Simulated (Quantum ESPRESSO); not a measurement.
A computed O K-edge spectrum of one site in a crystal of O, Ti and Zn, with its zero at a photon energy of about 525.3 eV (raw 534.1 eV, less 8.8 eV of added terms; LDA puts this hole about 4 eV below PBE, itself good to a few eV). Method: Quantum ESPRESSO XSpectra, LDA, full core hole (charged cell) in a small cell, dipole transitions, broadening that rises with energy.

Energy from the lowest empty level; intensity scaled to a mean of 1 over the first 20 eV:

```csv
E (eV),intensity
-2.0,0.06
-1.0,0.14
0.0,1.06
1.0,0.95
2.0,0.90
3.0,1.51
4.0,1.62
5.0,0.84
6.0,0.79
7.0,1.09
8.0,1.13
9.0,1.23
10.0,1.08
11.0,1.17
12.0,1.25
13.0,1.10
14.0,0.90
15.0,0.78
16.0,0.72
17.0,0.67
18.0,0.61
19.0,0.56
20.0,0.55
21.0,0.58
22.0,0.61
23.0,0.65
24.0,0.67
25.0,0.70
26.0,0.72
27.0,0.73
28.0,0.74
29.0,0.74
30.0,0.75
31.0,0.77
32.0,0.79
```

**Question.** What surroundings does the absorber have?

A K edge sees empty p states; the first features are O p mixed into the empty d states of the Ti neighbours, and the broad ones above probably into the cations' higher empty bands. It is atom 5 of TiZnO3 (R3c), with 1 Ti at 1.87 Å, 1 Zn at 2.03 Å, 1 Ti at 2.16 Å and 1 Zn at 2.28 Å (4-fold, site symmetry 1). Its main maxima below 24 eV lie at 0.3 eV (1.48), 2.5 eV (1.56), 3.7 eV (1.78), 8.7 eV (1.24) and 11.8 eV (1.25). A near-edge spectrum doesn't fix the structure by itself; it is matched against candidates. The holes are only 5.1 Å apart, so the shape is probably not converged with cell size; no larger cell was run here. The structure is a computed Materials Project entry and may be a hypothetical form.

Run times and hardware (LDA, TiZnO3, 10 atoms, cutoff 52 Ry), on shared hosts:

| program | run | k-mesh | core hole | hardware | wall time |
| --- | --- | --- | --- | --- | --- |
| Quantum ESPRESSO's pw.x | SCF | 6×6×6 | – | 4 MPI ranks of AMD EPYC 9R45 (Zen 5) | 2.1 min |
| Quantum ESPRESSO's pw.x | SCF | 5×5×5 | FCH | 4 MPI ranks of AMD EPYC 9R45 (Zen 5) | 1.7 min |
| Quantum ESPRESSO's xspectra.x | a stored spectrum broadened anew | 6×6×6 | FCH | 1 thread of AMD EPYC 9R45 (Zen 5) | 8.9 s |

Each time is that of one step. Some steps read the files of earlier runs, which need not all be listed here.

[Banner, clock and machine lines of the logs are left out without a mark of their own.]

[Logs are printed without paths, hosts, clocks, repeated set-up lines and the standing remarks that a program may print on its own settings, such as how far it seeks lower states.]

[Hosts, paths, dates, database ids (printed as entryN), source tags and the programs' standing remarks are cut or masked in the printed files.]

[Lists of maxima count a maximum above −3 eV only where it reaches 4 % of the highest in the window and stands out from its surroundings by 2 % of it (1.5 % where it reaches 55 %); shoulders and weaker maxima are passed over, and of the rest the first, up to two pre-edge ones and the few strongest are named.]

[This study's Quantum ESPRESSO runs used version 7.5.]
